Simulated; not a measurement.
## How SrCu2As2 (I4/mmm) expands on warming

Wanted: α(T), C_P(T) and B(T) of SrCu2As2 in the quasi-harmonic approximation. The starting cell is a computed one from a database.

Experimental results on record:
- heat capacity C_P per formula unit 123.5 J/mol/K near room temperature (given in “Crystal Growth and Physical Properties of SrCu2As2, SrCu2Sb2 and BaCu2Sb2”, 2011, arxiv:1112.2722)

Method: DFT LDA, scalar-relativistic, plane waves, PAW; PAW set soft_1.

This is a report of a sequence of runs, with most program output left out.

## (1) Starting point

Symmetry: I4/mmm, No. 139, tetragonal system. Conventional cell: a = 4.186 Å, b = 4.186 Å, c = 10.822 Å, α = 90.00°, β = 90.00°, γ = 90.00°. Sr has 8 As at 3.28 Å and 8 Cu at 3.42 Å nearest. Nearest to Cu lie 4 As at 2.46 Å and 4 Cu at 2.96 Å and 4 Sr at 3.42 Å. Nearest to As lie 4 Cu at 2.46 Å and 1 As at 2.81 Å and 4 Sr at 3.28 Å. Farther neighbours are not listed.

## (2) A first coarse run

A cheap single point shows whether the cell is a metal or an insulator and how far it is from rest; that sets the k-mesh and the occupations of what follows.

Input file input.yaml:

```yaml
crystal:
  lattice:
    - [-2.0927710512, 2.0927710512, 5.4109301917]
    - [2.0927710512, -2.0927710512, 5.4109301917]
    - [2.0927710512, 2.0927710512, -5.4109301917]
  atoms:
    - { symbol: Sr, position: [0.0, 0.0, 0.0] }
    - { symbol: Cu, position: [0.25, 0.75, 0.5] }
    - { symbol: Cu, position: [0.75, 0.25, 0.5] }
    - { symbol: As, position: [0.62973143, 0.62973143, 0.0] }
    - { symbol: As, position: [0.37026857, 0.37026857, 0.0] }
kpoints:
  mp_grid: { grid: [6, 6, 6] }
hamiltonian:
  xc: lda
  pseudopotentials: { kind: paw, paw: { folder: soft_1 }, xc_functional: pbe }
scf:
  occupations: { method: gaussian, width: 0.1 }
  lower_state_search: "off"
output:
  forces: true
  stress: true
  eigenvalues: true
```

Started as:

```sh
dft run input.yaml --threads 4 --pin off --max-ram 16384MiB --backend cpu --events-out ev --progress --plain --runs-dir out
```

Elapsed: 4.1 s, on 4 threads of Arm Neoverse V1, shared host; peak memory 0.47 GiB; 14 s of CPU time.

Numbers from this step:

| Quantity | Value |
| --- | --- |
| pressure | -5.017 GPa |
| volume per atom | 18.96 Å³/atom |
| gap on the k-mesh | 0 eV |

Force by atom:

```
atom  x (eV/Å)  y (eV/Å)  z (eV/Å)   size
 Sr1     0.000     0.000     0.000  0.000
 Cu2     0.000     0.000     0.000  0.000
 Cu3     0.000     0.000     0.000  0.000
 As4     0.000     0.000     0.233  0.233
 As5     0.000     0.000    -0.233  0.233
```

The start is under -5.0 GPa at this level and looks like a metal on this mesh.

## (3) Relaxation

Phonons are second derivatives about a minimum, so cell and atoms are relaxed first, inside the symmetry of the start.

input.yaml, as its differences from that of step 2:

```diff
@@ -12,3 +12,3 @@
 kpoints:
-  mp_grid: { grid: [6, 6, 6] }
+  mp_grid: { grid: [12, 12, 12] }
 hamiltonian:
@@ -23 +23,10 @@
   eigenvalues: true
+  write_density: true
+  write_potential: true
+  elf: true
+  volumetric_format: npy
+relax:
+  adjacent_minimum: "off"
+  f_tol: 0.005
+  max_steps: 80
+  cell: { stress_tol: 0.05 }
```

Run time: 1.9 min. Hardware: 4 threads; peak memory 0.84 GiB.

Relaxation path:

```
step  energy less that of the first step (eV)  largest force component (eV/Å)  pressure (GPa)  volume (Å³)
   1                                   0.0000                          0.1966           -5.01        94.79
   2                                  -0.0906                          0.2924           -0.26        88.76
   3                                  -0.0983                          0.0887           -0.20        88.99
   4                                  -0.0993                          0.0022            0.04        88.89
   5                                  -0.0994                          0.0050            0.02        88.94
   6                                  -0.0995                          0.0003            0.00        88.97
  7*                                  -0.0979                          0.0004            0.00        88.97
```

Relaxation steps marked * repeat the geometry before them on a plane-wave basis chosen anew for their cell, so energy and pressure can jump there.

The run keeps the 16 symmetry operations that it works with, so distortions that break them were not tested.

```
conventional cell, symmetrised  before   after  change
                         a (Å)   4.186   4.081  -2.5 %
                         b (Å)   4.186   4.081  -2.5 %
                         c (Å)  10.822  10.687  -1.2 %
              volume (Å³/atom)   18.96   17.79  -6.1 %
```

The relaxed structure:

```xyz
5
Lattice="-2.0403 2.0403 5.3436 2.0403 -2.0403 5.3436 2.0403 2.0403 -5.3436" Properties=species:S:1:pos:R:3 pbc="T T T"
Sr    0.0000    0.0000    0.0000
Cu    2.0403    0.0000    2.6718
Cu    0.0000    2.0403    2.6718
As    0.0000    0.0000    6.7252
As    0.0000    0.0000    3.9619
```

This step gave:

```
pressure        : -0.004266 GPa
volume per atom : 17.79 Å³/atom
```

ELF in the ac plane of the conventional cell at fractional y = 0.000, with atoms of Sr and Cu and As within 0.2 Å of it. It is the smooth field of the valence electrons, not physical close to the nuclei.

Ten even steps from '_' (0.04) to '@' (0.82), each cell a mean:
```
==##@@##::__________==@@@@**
@@@@##--____....____..++%%@@
==--..__....::::::..____::--
______..::::......::....____
..............::......::....
------::....++##--....::----
++++++--....--++::..::==++++
--++****--........::==****--
__::**##**--::::::==####==..
::==##%%##==::::--**####++::
****##**++--....::==**####**
++++++==::..______..--==++++
****++++--..____..::==++****
++**####**--::..::++####**++
..::**%%##==::::--**####==..
..--**##++::....::--**##++..
==++**++::....::....--****++
++++==::....++##--....--==++
::::::......--++::....::::::
____......................__
______....::::::::::..______
##++--____..::::..____..==**
%%@@@@++____________::##@@@@
..**@@%%::__________++@@@@==
```
Columns run along a (4.1 Å), rows up along c (10.7 Å), edges of the conventional cell, whose origin can differ from the input's. Atoms in or near the plane, at fractional coordinates: Sr at (0.00, 0.00), Cu at (0.50, 0.25), Cu at (0.50, 0.75), As at (0.00, 0.63), As at (0.00, 0.37).

Valence density in the ac plane of the conventional cell at fractional y = 0.000, with atoms of Sr and Cu and As within 0.2 Å of it. It is the smooth field of the valence electrons, not physical close to the nuclei.

Ten steps, logarithmic in the rise over the least value, from '_' (0 e/Å³) to '@' (52 e/Å³), each cell a mean:
```
------..______________::----
::::..________________..::::
____________________________
____________....____________
________..::==++==..________
________::++@@@@##--..______
........::==##%%**--........
++--........::--::......::==
@@##--..____________..::++%%
##++::..______________..--**
::....__________________..::
____________________________
....______________________..
==::..________________..::--
%%**--..____________....==##
%%**--....__....____....==##
--::......::==++==::......::
______..::++@@@@##==..______
________..==##%%**--..______
__________..::--::..________
____________________________
....______________________..
----::..______________..::--
------..____________..::----
```
Columns run along a (4.1 Å), rows up along c (10.7 Å), edges of the conventional cell, whose origin can differ from the input's. Atoms in or near the plane, at fractional coordinates: Sr at (0.00, 0.00), Cu at (0.50, 0.25), Cu at (0.50, 0.75), As at (0.00, 0.63), As at (0.00, 0.37).

Electrostatic potential energy in the ac plane of the conventional cell at fractional y = 0.000, with atoms of Sr and Cu and As within 0.2 Å of it. With pseudopotentials it is smooth inside the atoms' cores, unlike the true potential.

Ten even steps from '0' (-68 eV) to '9' (15 eV), each cell a mean:
```
00489999998610
46789999999875
89999999999998
99999998999999
99998644579999
99997310258999
88997421368988
88789866789878
99789999998789
99789999999789
77899999999987
99999999999999
89999999999998
87799999999878
99789999999789
99789998999789
77898644579877
99997310258999
99997421368999
99999866789999
99999999999999
88899999999988
13689999999852
00379999998600
```
Columns run along a (4.1 Å; values clipped at the 3rd and 97th percentile), rows up along c (10.7 Å), edges of the conventional cell, whose origin can differ from the input's. Atoms in or near the plane, at fractional coordinates: Sr at (0.00, 0.00), Cu at (0.50, 0.25), Cu at (0.50, 0.75), As at (0.00, 0.63), As at (0.00, 0.37).

The relaxation ends with a largest force component of 4.1e-4 eV/Å and a pressure of 0.00 GPa.

## (4) Tight relaxation

The relaxation is repeated with tighter thresholds on force and stress, since phonons are sensitive to what is left; a change of mesh or smearing in the input moves the cell too.

Input file input.yaml:

```yaml
crystal:
  lattice:
    - [-2.040263791, 2.040263791, 5.3435614949]
    - [2.040263791, -2.040263791, 5.3435614949]
    - [2.040263791, 2.040263791, -5.3435614949]
  atoms:
    - { symbol: Sr, position: [0.0, 0.0, 0.0] }
    - { symbol: Cu, position: [0.25, 0.75, 0.5] }
    - { symbol: Cu, position: [0.75, 0.25, 0.5] }
    - { symbol: As, position: [0.6292783243, 0.6292783243, 0.0] }
    - { symbol: As, position: [0.3707216757, 0.3707216757, 0.0] }
kpoints:
  mp_grid: { grid: [12, 12, 12] }
hamiltonian:
  xc: lda
  pseudopotentials: { kind: paw, paw: { folder: soft_1 }, xc_functional: pbe }
scf:
  occupations: { method: methfessel_paxton, width: 0.2 }
  lower_state_search: "off"
output:
  forces: true
  stress: true
  eigenvalues: true
relax:
  adjacent_minimum: "off"
  f_tol: 0.001
  max_steps: 60
  cell: { stress_tol: 0.01 }
```

Elapsed: 45 s, on 4 threads; peak memory 0.78 GiB.

Little changed from the start: no atom moved by 0.005 Å and no cell edge by 0.1 %.

This step gave:

| Quantity | Value |
| --- | --- |
| pressure | 0.002386 GPa |

The residual pressure is 0.0024 GPa, small enough for phonons.

## (5) The quasi-harmonic study

The study relaxes the crystal at several strains, solves the phonons on some of them and minimises the free energy at each temperature (static energy, vibrations, the electrons in a metal, and PV under a set pressure); the q-mesh sets how far the force constants reach.

input.yaml, the sections that differ from step 4:

```yaml
crystal:
  lattice:
    - [-2.040206153, 2.040206153, 5.3431879541]
    - [2.040206153, -2.040206153, 5.3431879541]
    - [2.040206153, 2.040206153, -5.3431879541]
  atoms:
    - { symbol: Sr, position: [0.0, 0.0, 0.0] }
    - { symbol: Cu, position: [0.25, 0.75, 0.5] }
    - { symbol: Cu, position: [0.75, 0.25, 0.5] }
    - { symbol: As, position: [0.6292614913, 0.6292614913, 0.0] }
    - { symbol: As, position: [0.3707385087, 0.3707385087, 0.0] }
output:
  eigenvalues: true
phonons:
  method: dfpt
  qmesh: [1, 1, 1]
  temperatures: { t_max: 800.0, t_step: 50 }
  thermal_expansion: {}
# kpoints, hamiltonian, scf: as in step 4
# relax: removed
```

Wall time 26 min (4 threads); peak memory 13 GiB.

The run ended with an error.

The program's message: “vibrations stand at or below zero in cell 6 (2.000 modes a cell, the lowest at -50.9 cm⁻¹): the crystal is at no minimum there, or its k-points are too few: type the crystal that it becomes, another p …”

## (6) Phonons of the refused cell

The study refused this cell, so its phonons are run alone to see which modes are imaginary.

input.yaml, as its differences from that of step 5:

```diff
@@ -24,3 +24,9 @@
   qmesh: [1, 1, 1]
-  temperatures: { t_max: 800.0, t_step: 50 }
-  thermal_expansion: {}
+  temperatures: { t_max: 1000, t_step: 50 }
+  qpath:
+    path:
+      - [[0.0, 0.0, 0.0], [0.0, 0.0, 0.5], [0.25, 0.25, 0.25], [0.0, 0.5, 0.0], [0.0, 0.0, 0.0], [0.5, 0.5, -0.5], [0.28644913, 0.71355087, -0.28644913]]
+      - [[-0.28644913, 0.28644913, 0.28644913], [0.0, 0.0, 0.0]]
+      - [[0.0, 0.0, 0.5], [-0.07289827, 0.07289827, 0.5]]
+      - [[0.5, 0.5, -0.07289827], [0.5, 0.5, -0.5]]
+    npoints: 10
```

It took 8.7 min on 4 threads; peak memory 3.7 GiB.

Numbers from this step:

```
point group : 4/mmm
```

No LO-TO term. Modes at Γ, with each element's share of the kinetic energy (negative means imaginary):

```
mode  frequency (cm⁻¹)  symmetry  Sr %  Cu %  As %
   1             -50.9        Eg     0    51    49
   2             -50.9        Eg     0    51    49
   3               0.0         -    24    35    41
   4               0.0         -    24    35    41
   5               0.0         -    24    35    41
   6             120.8         -    72     2    26
   7             122.1         -    70    27     3
   8             122.1         -    70    27     3
   9             134.1       B1g     0   100     0
  10             180.9       A2u     4    63    33
  11             186.9       A1g     0     0   100
  12             192.7        Eu     6    38    56
  13             192.7        Eu     6    38    56
  14             206.5        Eg     0    49    51
  15             206.5        Eg     0    49    51
```

Displacements in mode 2 (-50.9 cm⁻¹), the largest set to 1:
```
Sr1  0.00  0.00  0.00
Cu2 -1.00  0.10  0.00
Cu3  1.00 -0.10  0.00
As4  0.90  0.09  0.00
As5 -0.90 -0.09  0.00
```

Displacements in mode 15 (206.5 cm⁻¹), the largest set to 1:
```
Sr1  0.00  0.00  0.00
Cu2  1.00 -0.45  0.00
Cu3 -1.00  0.45  0.00
As4  0.94  0.42  0.00
As5 -0.94 -0.42  0.00
```

The lowest solved frequency is -50.9 cm⁻¹, so the cell is unstable here and gives no valid free energy.

## (7) What came out

```json
{
 "lowest frequency at the solved wavevectors": "-50.9 cm⁻¹"
}
```

**Reading.** With imaginary harmonic modes at the relaxed cell the quasi-harmonic free energy is undefined, so no expansion is obtained for this phase at this level. The softest solved mode is 51i cm⁻¹ at q = (0, 0, 0), and 1 of 1 solved wavevectors carry a mode beyond 8i cm⁻¹. Only the zone centre was solved. In a metal soft modes also hang on the k-mesh and the smearing, which were not converged here. The PAW files were made for PBE and are used here under another functional, for which the program regenerates the frozen cores.

[Logs are printed without paths, hosts, clocks, repeated set-up lines and the standing remarks that a program may print on its own settings, such as how far it seeks lower states.]

[Hosts, paths, dates, database ids (printed as entryN), source tags and the programs' standing remarks are cut or masked in the printed files.]

[A step with changed settings may run another functional than the one named; its input shows which.]
